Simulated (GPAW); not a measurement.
# SrGaGeH (P3m1): G0W0 with GPAW, start to end

How does a plane-wave GW calculation on SrGaGeH (P3m1) run from the first input to the gap?

Calculated with GPAW 26.7.0; LDA and many-body steps on it, plane waves.

### Step 1. Starting point

The structure is trigonal, space group P3m1 (No. 156). Conventional cell: a = 4.250 Å, b = 4.250 Å, c = 5.021 Å, α = 90.00°, β = 90.00°, γ = 120.00°. Nearest to Sr lie 3 H at 2.50 Å. Ga has 1 H at 1.76 Å and 3 Ge at 2.53 Å nearest. Ge has 3 Ga at 2.53 Å nearest. Nearest to H lie 1 Ga at 1.76 Å and 3 Sr at 2.50 Å. Farther neighbours are not listed.

The cell and positions come from the Crystallography Open Database and are kept as given unless a step says otherwise.

### Step 2. Ground state

This step: GPAW 26.7.0; DFT, LDA, plane waves, PAW.

The ground-state density comes first.

Input file run.py:

```python
import json
import numpy as np
from gpaw.mpi import world
from ase import Atoms
from gpaw import GPAW, PW, FermiDirac

atoms = Atoms(['Sr', 'Ga', 'Ge', 'H'],
    cell=[[4.2502000000, 0.0000000000, 0.0000000000],
      [-2.1251000000, 3.6807811712, 0.0000000000],
      [0.0000000000, 0.0000000000, 5.0207000000]],
    scaled_positions=[[0.3333333333, 0.6666666667, 0.0000000000],
      [0.0000000000, 0.0000000000, 0.5567000000],
      [0.6666666667, 0.3333333333, 0.4352000000],
      [0.0000000000, 0.0000000000, 0.9067000000]],
    pbc=(True, True, True))
calc = GPAW(mode=PW(600),
    xc='LDA',
    kpts={'size': (6, 6, 6), 'gamma': True},
    occupations=FermiDirac(0.001),
    nbands=-8,
    convergence={'density': 1e-6, 'bands': -3},
    maxiter=100,
    txt='gs.txt')
atoms.calc = calc
res = {'energy': atoms.get_potential_energy()}
kpts = calc.get_ibz_k_points()
res['kpts'] = kpts
res['eigenvalues'] = [calc.get_eigenvalues(kpt=k) for k in range(len(kpts))]
res['n_electrons'] = calc.get_number_of_electrons()
calc.write('gs.gpw')

if world.rank == 0:
    with open('result.json', 'w') as f:
        json.dump(res, f, default=lambda x: x.tolist())
```

Launch:

```console
$ mpirun -n 4 gpaw python run.py
```

Numbers of over 12 decimals in the logs are rounded to 6 here.

Output:

```text
__  _  _
 | _ |_)|_||  |
 |__||  | ||/\| - 26.7.0

Input parameters:
  mode=PW(ecut=600.0),
  convergence={'density': 1e-06, 'bands': -3},
  kpts=MonkhorstPack(size=(6, 6, 6), gamma=True),
  maxiter=100,
  nbands=-8,
  occupations=Occupations(name='fermi-dirac', width=0.001, fixmagmom=False),
  xc=XC(name='LDA')
  [... matrices ...]
Diagonalizing LCAO Hamiltonian
Converting LCAO to pw mode

       H

       Ga    Ge

         Sr

Atoms  # Å, Bohr magnetons
|   | symbol |         x |        y |        z |    initial magnetic moments |
| 0 |     Sr | -0.000000 | 2.453854 | 0.000000 | ( 0.0000,  0.0000,  0.0000) |
| 1 |     Ga |  0.000000 | 0.000000 | 2.795024 | ( 0.0000,  0.0000,  0.0000) |
| 2 |     Ge |  2.125100 | 1.226927 | 2.185009 | ( 0.0000,  0.0000,  0.0000) |
| 3 |      H |  0.000000 | 0.000000 | 4.552269 | ( 0.0000,  0.0000,  0.0000) |

Unit cell  # Å
| periodic |         x |        y |        z |  lengths |     angles |
|      yes |  4.250200 | 0.000000 | 0.000000 | 4.250200 |  90.000000 |
|      yes | -2.125100 | 3.680781 | 0.000000 | 4.250200 |  90.000000 |
|      yes |  0.000000 | 0.000000 | 5.020700 | 5.020700 | 120.000000 |

Number of symmetries: 6
Symmetry operations  # r_c * U_cc + t_c -> r_c
|   | kind |            matrix            |
| 0 |  σ   |  1, 1, 0,  0,-1, 0,  0, 0, 1 |
| 1 |  E   |  1, 0, 0,  0, 1, 0,  0, 0, 1 |
| 2 |  C3  |  0, 1, 0, -1,-1, 0,  0, 0, 1 |
| 3 |  σ   |  0,-1, 0, -1, 0, 0,  0, 0, 1 |
| 4 |  σ   | -1, 0, 0,  1, 1, 0,  0, 0, 1 |
| 5 |  C3  | -1,-1, 0,  1, 0, 0,  0, 0, 1 |

BZ-sampling:
  Number of BZ points: 216
  Number of IBZ points: 34

  Monkhorst-Pack size: [6, 6, 6]
  Monkhorst-Pack shift: [0.083333, 0.083333, 0.083333]

K-points  # in reciprocal-cell coordinates
|     |                                coordinates |     weight |
|   0 | (  0.00000000,   0.00000000,   0.00000000) | 0.00462963 |
|   1 | (  0.00000000,   0.00000000,   0.16666667) | 0.00925926 |
|   2 | (  0.00000000,   0.00000000,   0.33333333) | 0.00925926 |
|   3 | (  0.00000000,   0.00000000,   0.50000000) | 0.00462963 |
|   4 | (  0.16666667,   0.00000000,  -0.33333333) | 0.02777778 |
|   5 | (  0.16666667,   0.00000000,  -0.16666667) | 0.02777778 |
|   6 | (  0.16666667,   0.00000000,   0.00000000) | 0.02777778 |
|   7 | (  0.16666667,   0.00000000,   0.16666667) | 0.02777778 |
|   8 | (  0.16666667,   0.00000000,   0.33333333) | 0.02777778 |
|   9 | (  0.16666667,   0.00000000,   0.50000000) | 0.02777778 |
| ... |                                            |            |
|  33 | (  0.50000000,   0.50000000,   0.50000000) | 0.01388889 |

Plane wave coefficients: 2660
Cutoff: 600.0 eV

Spin-components: 1 (collinear spins)
Bands:           17
Projectors:      18
Spin-degeneracy: 2
Datatype:        complex128

  Storage: CPU
  Wave functions: 24_331_488 bytes (6_082_872 per core)
  Projectors: 44_369_184 bytes (11_092_296 per core)
  [... matrices ...]
Parallelization:
  kpt:    4
  domain: 1
  band:   1

Density:
  Valence electrons: 18.0
  Components: 1
  Grid points: [25 25 30]
  Charge: 0.0  # |e|

Potential:
  Grid points: [25 25 30]

species:
  Sr:
    name:    Strontium
    Z:       38.0
    valence: 10
    core:    28
    charge:  0.0  # [|e|]
    compensation charges:
      type: gauss
      rc: 0.40  # [Å]
      lmax: 2
    cutoffs:
      filter: 2.39  # [Å]
      core: 1.85  # [Å]
    projectors
    | kind |    occ | energy [eV] | rcut [Å] |
    |   4s |  2.000 |     -40.901 |    1.291 |
    |   5s |  2.000 |      -3.641 |    1.291 |
    |   4p |  6.000 |     -22.864 |    1.291 |
    |    p |        |       4.348 |    1.291 |
    |    d |        |       0.000 |    1.254 |

    Using partial waves for Sr as LCAO basis

  Ga:
    name:    Gallium
    Z:       31.0
    valence: 3
    core:    28
    charge:  0.0  # [|e|]
    compensation charges:
      type: gauss
      rc: 0.37  # [Å]
      lmax: 2
    cutoffs:
      filter: 2.06  # [Å]
      core: 4.17  # [Å]
    projectors
    | kind |    occ | energy [eV] | rcut [Å] |
    |   4s |  2.000 |      -9.167 |    1.164 |
    |   4p |  1.000 |      -2.734 |    1.164 |
    |    s |        |      18.045 |    1.164 |
    |    p |        |      24.478 |    1.164 |
    |    d |        |       0.000 |    1.164 |

    Using partial waves for Ga as LCAO basis

  Ge:
    name:    Germanium
    Z:       32.0
    valence: 4
    core:    28
    charge:  0.0  # [|e|]
    compensation charges:
      type: gauss
      rc: 0.32  # [Å]
      lmax: 2
    cutoffs:
      filter: 1.77  # [Å]
      core: 3.42  # [Å]
    projectors
    | kind |    occ | energy [eV] | rcut [Å] |
    |   4s |  2.000 |     -11.940 |    1.005 |
    |   4p |  2.000 |      -4.047 |    1.005 |
    |    s |        |      15.272 |    1.005 |
    |    p |        |      23.164 |    1.005 |
    |    d |        |       0.000 |    1.005 |

    Using partial waves for Ge as LCAO basis

  H:
    name:    Hydrogen
    Z:       1.0
    valence: 1
    core:    0
    charge:  0.0  # [|e|]
    compensation charges:
      type: gauss
      rc: 0.15  # [Å]
      lmax: 2
    cutoffs:
      filter: 0.85  # [Å]
      core: 0.53  # [Å]
    projectors
    | kind |    occ | energy [eV] | rcut [Å] |
    |   1s |  1.000 |      -6.353 |    0.476 |
    |    s |        |      20.858 |    0.476 |
    |    p |        |       0.000 |    0.476 |

    Using partial waves for H as LCAO basis

Reference energy: -196234.737839  # eV

eigensolver:
  PPCG
  Converge bands: -3
  niter=2

density mixing:
  MSR1-Mixer
  Pratt-step length: 0.05
  Maximum mixing coefficient: 0.75
  Old densities: 10
  SVD Regularization: 0.005
  Good broyden scale: 1.0
  Trust region scale: 1.0
  Backstep threshold: 4.0
  History deletion threshold: 6.0
  Fourier metric: weight=20.0, sigma=0.015

occupation numbers:
  Fermi-Dirac:
    width: 0.0010  # eV

poisson solver:
  ecut: 4800.0  # eV

xc functional:
  name: None

Initialization done in: 1.068 s

convergence criteria:
- Maximum integral of absolute [dens]ity change: 1e-06 electrons / valence electron
- Maximum [total energy] change in last 3 cyles: 0.0005 eV / valence electron
- Maximum integral of absolute [eigenst]ate change: 4e-08 eV^2 / valence electron
maximum number of iterations: 100

SCF iterations
|iter     |     time |      energy | eigst |  dens |
|iter:   1|  |  -16.728003 | +1.06 |       |
|iter:   2|  |  -16.682347 | +0.01 | -1.02 |
|iter:   3|  |  -16.344913 | -0.64 | -1.05 |
|iter:   4|  |  -16.321868 | -1.24 | -1.59 |
|iter:   5|  |  -16.321216 | -1.78 | -2.13 |
|iter:   6|  |  -16.321164c| -3.26 | -2.47 |
|iter:   7|  |  -16.321165c| -2.93 | -3.40 |
|iter:   8|  |  -16.321165c| -3.94 | -3.81 |
|iter:   9|  |  -16.321165c| -4.87 | -4.30 |
|iter:  10|  |  -16.321165c| -5.74 | -5.15 |
|iter:  11|  |  -16.321165c| -6.21 | -5.92 |
|iter:  12|  |  -16.321165c| -7.16 | -6.33c|
|iter:  13|  |  -16.321165c| -8.21c| -6.92c|

Converged in 13 steps
SCF loop duration: 7.019 s (0.540 s/step)
Energy contributions relative to reference atoms: (reference = -196234.737839)
  [... matrices ...]
Energy contributions:
  Kinetic:          25.635573
  Coulomb:         -20.715556
  Zero:             -0.226283
  External:          0.000000
  Xc:              -21.014899
  Entropy:          -0.000000
  Spinorbit:         0.000000
  ----------------------------
  Free energy:     -16.321165
  Extrapolated:    -16.321165

dipole moment: (-7.878441, -10.486583, -18.924804)  # |e|*Ang

Fermi level: 5.600
Eigenvalues  # (at kpt = [0.000, 0.000, 0.000])
| band index |      eig [eV] | occ [0-2] |
|          0 |       -29.793 |     2.000 |
|          1 |       -11.951 |     2.000 |
|          2 |       -11.777 |     2.000 |
|          3 |       -11.777 |     2.000 |
|          4 |        -4.895 |     2.000 |
|          5 |         0.638 |     2.000 |
|          6 |         3.660 |     2.000 |
|          7 |         4.943 |     2.000 |
|          8 |         4.943 |     2.000 |
|          9 |         6.128 |     0.000 |
|         10 |         8.873 |     0.000 |
|         11 |         8.873 |     0.000 |
|         12 |         9.502 |     0.000 |
|         13 |         9.792 |     0.000 |
|         14 |         9.792 |     0.000 |
|         15 |         9.877 |     0.000 |
|         16 |         9.877 |     0.000 |

Gap: 0.219 eV
Transition (v -> c):
  (s=0, k=3, n=8, [0.00, 0.00, 0.50]) -> (s=0, k=3, n=9, [0.00, 0.00, 0.50])
No difference between direct/indirect transitions
# Writing to gs.gpw (mode='')
  [... matrices ...]
```

It took 9.8 s on 4 MPI ranks of Arm Neoverse V1, shared host; peak memory 0.71 GiB; 39 s of CPU time.

This step gave:

| Quantity | Value |
| --- | --- |
| total energy | -16.32 eV |
| gap | 0.2190 eV |
| k of the valence top | 0, 0, 0.5 |
| k of the conduction bottom | 0, 0, 0.5 |
| least direct gap | 0.2190 eV |

The gap is direct, at (0.000, 0.000, 0.500).

### Step 3. Empty states on the mesh, 3×3×2 mesh, 274 bands

The sums over transitions need many empty states on a uniform mesh; this step solves for them.

Input file run.py:

```python
import json
import numpy as np
from gpaw.mpi import world
from gpaw import GPAW

calc = GPAW('gs.gpw').fixed_density(kpts={'size': (3, 3, 2), 'gamma': True},
    parallel={'domain': 1, 'band': 1},
    txt='nscf.txt')
calc.diagonalize_full_hamiltonian(nbands=274)
calc.write('full.gpw', mode='all')
res = {}
kpts = calc.get_ibz_k_points()
res['kpts'] = kpts
res['eigenvalues'] = [calc.get_eigenvalues(kpt=k) for k in range(len(kpts))]
res['n_electrons'] = calc.get_number_of_electrons()

if world.rank == 0:
    with open('result.json', 'w') as f:
        json.dump(res, f, default=lambda x: x.tolist())
```

Launch:

```console
$ mpirun -n 4 gpaw python run.py
```

Output:

```text
Diagonalizing LCAO Hamiltonian
Converting LCAO to pw mode
convergence criteria:
- Maximum integral of absolute [eigenst]ate change: 4e-08 eV^2 / valence electron
maximum number of iterations: 100

SCF iterations
|iter     |     time |      energy | eigst |  dens |
|iter:   1|  |             | +1.04 |       |
|iter:   2|  |             | +0.15 |       |
|iter:   3|  |             | -0.20 |       |
[...]
|iter:  11|  |             | -6.76 |       |
|iter:  12|  |             | -7.30 |       |
|iter:  13|  |             | -7.68c|       |
SCF steps: 13
  __  _  _
 | _ |_)|_||  |
 |__||  | ||/\| - 26.7.0

Input parameters:
  mode=PW(ecut=600.0),
  convergence={'density': 1e-06, 'bands': -3},
  gpts=array([25, 25, 30]),
  kpts=MonkhorstPack(size=(3, 3, 2), gamma=True),
  maxiter=100,
  nbands=17,
  occupations=Occupations(name='fermi-dirac', width=0.001, fixmagmom=False),
  parallel={'domain': 1, 'band': 1},
  xc=XC(name='LDA')
Matrix size: 2631x2631
# Writing to full.gpw (mode='all')
  [... matrices ...]

timing:  # [seconds]
  Total: 34.822  # ━━━━━━━━━━━━━━━━━━━━━━━━━━━━━━━━━━━━━━━━━━━━━━━━━━━━━━━━━━
```

Elapsed: 39 s, on 4 MPI ranks; peak memory 2.4 GiB.

This step gave:

- gap: 0.2190 eV
- k of the valence top: 0, 0, 0.5
- k of the conduction bottom: 0, 0, 0.5
- least direct gap: 0.2190 eV
- k points computed: 6
- lowest point of the top converged band, above the valence top: 117.3122 eV

On this mesh the gap is 0.219 eV.

### Step 4. Screening and self-energy, 3×3×2 mesh, 122 bands, screening to 78 eV

Now the one-shot GW correction: screening in the RPA, then the self-energy of the levels asked for.

This step: G0W0 on LDA, plane waves, PAW.

Input file run.py:

```python
import json
import numpy as np
from gpaw.mpi import world
from gpaw.response.g0w0 import G0W0

gw = G0W0('full.gpw',
    filename='gw',
    kpts=[0, 1],
    bands=(7, 11),
    ecut=78,
    nbands=122,
    integrate_gamma='WS',
    ppa=True)
gw.calculate()
res = {mode: {k: v for k, v in r.items() if k != 'sigma_eskwn'}
       for mode, r in gw.all_results.items()}

if world.rank == 0:
    with open('result.json', 'w') as f:
        json.dump(res, f, default=lambda x: x.tolist())
```

Launch:

```console
$ mpirun -n 4 gpaw python run.py
```

Output:

```text
Using integrator: PointIntegrator
FrequencyGridDescriptor(from 0.000+0.000j to 0.000+27.211j eV, 2 points)
Nonperiodic BCs:  [False False False]
Using integrator: PointIntegrator
FrequencyGridDescriptor(from 0.000+0.000j to 0.000+27.211j eV, 2 points)
Nonperiodic BCs:  [False False False]
  ___  _ _ _
 |   || | | |
 | | || | | |
 |__ ||_____|
 |___|

BZ k-points: Symmetries present (total): 6

  [... matrices ...]
18 k-points: 3 x 3 x 2 Monkhorst-Pack grid + [0.000000,0.000000,1/4]
6 k-points in the irreducible part of the Brillouin zone
       k-points in crystal coordinates                weights
   0:     0.00000000    0.00000000    0.00000000          1/18
   1:     0.00000000    0.00000000    0.50000000          1/18
   2:     0.33333333    0.00000000    0.00000000          6/18
   3:     0.33333333    0.00000000    0.50000000          6/18
   4:     0.33333333    0.33333333    0.00000000          2/18
   5:     0.33333333    0.33333333    0.50000000          2/18

Distributing spins, k-points and bands (1 x 2 x 4) over 4 processes
Number of blocks: 1

Quasi particle states:
k-points (IBZ indices): [0, 1]
Band range: (7, 11)
  [... matrices ...]
Computational parameters:
Plane wave cut-off: 78 eV
Number of bands: 122
Coulomb cutoff: None
Broadening: 0.1 eV

fxc modes: GW
Kernel: RPA
Using Godby-Needs plasmon-pole approximation:
  Fitting energy: i*E0, E0 = 1.000 Hartree
Summing all q:

Calculating screened Coulomb potential
No Coulomb truncation
FrequencyGridDescriptor(from 0.000+0.000j to 0.000+27.211j eV, 2 points)
Removing empty qpoint cache files...

Calculating chi0 body with:
    Ground state adapter containing:
    Number of spins: 1
    Number of kpoints: 18
    Number of irreducible kpoints: 6
    Number of completely occupied states: 9
    Number of partially occupied states: 9
    Occupied states memory: 2.574921 M / cpu

    Linear response parametrization:
    q_c: [0.0, 0.0, 0.0]
    Number of frequency points: 2
    Planewave cutoff: 78.0
    Number of bands: 122
    Number of planewaves: 121
    Broadening (eta): 1e-06
    comm.size: 4
    kncomm.size: 4
    blockcomm.size: 1

    Memory estimate of potentially large arrays:
        chi0_wGG: 0.446808 M / cpu
Integrating chi0 body.

Symmetries of q_c:
    Direct symmetries (Uq -> q): 6
    Indirect symmetries (TUq -> q): 6
In total 12 allowed symmetries.

  [... matrices ...]
6 groups of equivalent kpoints. 66.666667% reduction.

Integral kind: response function
Integrating chi0 head and wings.

Symmetries of q_c:
    Direct symmetries (Uq -> q): 6
    Indirect symmetries (TUq -> q): 6
In total 12 allowed symmetries.

  [... matrices ...]
6 groups of equivalent kpoints. 66.666667% reduction.

Integral kind: response function wings

Calculating chi0 body with:
    Ground state adapter containing:
    Number of spins: 1
    Number of kpoints: 18
    Number of irreducible kpoints: 6
    Number of completely occupied states: 9
    Number of partially occupied states: 9
    Occupied states memory: 2.574921 M / cpu

[... the further q-points ...]

Results:
f:      Occupation numbers
eps:     KS-eigenvalues [eV]
vxc:     KS vxc [eV]
exx:     Exact exchange [eV]
sigma:   Self-energies [eV]
dsigma:  Self-energy derivatives
Z:       Renormalization factors
qp:      QP-energies [eV]

k-point 0 (0): (0.000, 0.000, 0.000)                GW
band       f     eps     vxc     exx   sigma  dsigma       Z      qp
                                                                   GW
   7   1.000   4.943 -12.759 -13.767   1.028  -0.269   0.788   4.959
   8   1.000   4.943 -12.759 -13.767   1.028  -0.269   0.788   4.959
   9   0.000   6.128 -13.411  -8.938  -3.573  -0.270   0.788   6.836
  10   0.000   8.873 -12.322  -7.602  -4.200  -0.274   0.785   9.282

k-point 1 (1): (0.000, 0.000, 0.500)                GW
band       f     eps     vxc     exx   sigma  dsigma       Z      qp
                                                                   GW
   7   1.000   5.447 -13.386 -14.448   1.052  -0.267   0.789   5.439
   8   1.000   5.542 -12.047 -13.112   0.905  -0.277   0.783   5.416
   9   0.000   5.761 -15.053 -10.318  -3.511  -0.268   0.789   6.727
  10   0.000   7.314 -11.899  -7.329  -3.873  -0.259   0.795   7.868
```

It took 15 s on 4 MPI ranks; peak memory 1.3 GiB.

This step gave:

- G0W0 gap on the points computed: 1.288 eV
- least direct G0W0 gap on the computed points: 1.288 eV
- Z at the valence top: 0.7891
- Z at the conduction bottom: 0.7887
- starting gap on the mesh: 0.2190 eV
- k of the valence top: 0, 0, 0.5
- k of the conduction bottom: 0, 0, 0.5

The gap on the mesh goes from 0.22 eV to 1.29 eV, a correction of +1.07 eV.

Limits: finite bands, cutoff and mesh; no spin-orbit coupling; coarse k mesh. v1 is the top filled band, c1 the lowest empty one. Levels before and after the correction, in eV, zero at the valence-band top of each column:

```csv
,conduction bottom,valence top
Kohn-Sham,0.22,0.00
G0W0,1.29,0.00
```

```csv
,level,energy (eV)
Kohn-Sham,(0 0 0.5) v2,-0.095
Kohn-Sham,(0 0 0.5) v1,0.000
Kohn-Sham,(0 0 0.5) c1,0.219
Kohn-Sham,(0 0 0.5) c2,1.772
G0W0,(0 0 0.5) v2,0.000
G0W0,(0 0 0.5) v1,-0.023
G0W0,(0 0 0.5) c1,1.288
G0W0,(0 0 0.5) c2,2.428
```

### Step 5. Where the time went

Times are wall times on 4 MPI ranks of Arm Neoverse V1, shared host, good to a factor of about two.

```csv
step,time,share,memory (GiB)
ground state,9.8 s,15 %,0.71
empty states on the mesh,39 s,61 %,2.4
screening and self-energy,15 s,23 %,1.3
```

### Step 6. What came out

- LDA gap: 0.22 eV, direct
- G0W0 gap on the mesh: 1.29 eV
- GW settings: 3×3×2 mesh, 122 bands, screening to 78 eV, Godby-Needs plasmon pole
- known limits: not at the basis limit; no spin-orbit coupling; coarse k mesh

In words: G0W0 moves the gap on the mesh from 0.22 eV to 1.29 eV (+1.07 eV), with Z of 0.79 and 0.79 at the edges. Only 2 of the mesh's irreducible points were corrected, so a valley elsewhere could overtake. The dearest step here is «empty states on the mesh». Bands and cutoff are finite, so the gap is not at the basis limit. The miss can reach some tenths of an eV and take either sign; the mesh is an error of its own. These stock PAW sets were not made for GW; the filled d or f shell of Ga and Ge lies in the frozen core, which bears on start and correction. In the G0W0 run levels were corrected at 2 k points alone, so a gap called «on the mesh» is the least over those, and an edge elsewhere would be missed. The 3×3×2 mesh is coarse for this cell, which bears on the long-range parts of exchange and screening. The many-body steps are scalar-relativistic: spin-orbit coupling is not in them.

[Paths, hosts, dates, memory and timing lines, banners, echoed tables and standing remarks are left out of the program output.]

[Logs are printed without paths, hosts, clocks, repeated set-up lines and the standing remarks that a program may print on its own settings, such as how far it seeks lower states.]

[Runs of the session that timed out or met a known fault of the program may be left out.]

[Hosts, paths, dates, database ids (printed as entryN), source tags and the programs' standing remarks are cut or masked in the printed files.]
